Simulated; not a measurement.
# Calculated records

## How CaSe (Fm-3m) expands on warming

The structure is cubic, space group Fm-3m (No. 225). The conventional cell has a = 5.791 Å, b = 5.791 Å, c = 5.791 Å, α = 90.00°, β = 90.00°, γ = 90.00°. Ca has 6 Se at 2.90 Å nearest. Se has 6 Ca at 2.90 Å nearest. Farther neighbours and most contacts between anions are not listed.

| Property | Result |
| --- | --- |
| method | DFT LDA, scalar-relativistic, plane waves, PAW |
| program | unnamed code |
| settings of one run | cutoff 487.2 eV, 12×12×12 k-mesh, fixed occupations, search for lower states off, highest temperature 800 K, menu sort converge, 4×4×4 q-mesh, PAW set soft 2 |
| cost | 7 runs, 59 min in all on 4 threads of Arm Neoverse V1, shared host (the runs of this entry) |
| notes | The database entry behind the starting cell differs from later determinations by our own check (0.1 to 0.3 % short, probably kX units). The program’s warnings: thermal expansion settings. |
| settings of these figures | LDA, 487.2 eV, k 12×12×12, q 4×4×4 |
| volume expansion coefficient at 298 K | 43.61 1e-6/K |
| C_P at 298 K | 24.18 J/mol-atom/K |
| entropy at 298 K | 34.55 J/mol-atom/K |
| isothermal bulk modulus at 298 K | 53.79 GPa |
| Grüneisen parameter at 298 K | 1.466 |
| volume at 298 K | 24.62 Å³/atom |
| principal linear expansion coefficients at 298 K | 14.54, 14.54, 14.54 1e-6/K |

Near room temperature CaSe expands by 43.6 × 10⁻⁶/K in volume by LDA, with C_P = 24.2 J/(mol K) per mole of atoms and B_T = 53.8 GPa. C_P at room temperature is 97 % of the classical 3R an atom.

[Hosts, paths, dates, database ids (printed as entryN), source tags and the programs' standing remarks are cut or masked in the printed files.]

[A step with changed settings may run another functional than the one named; its input shows which.]
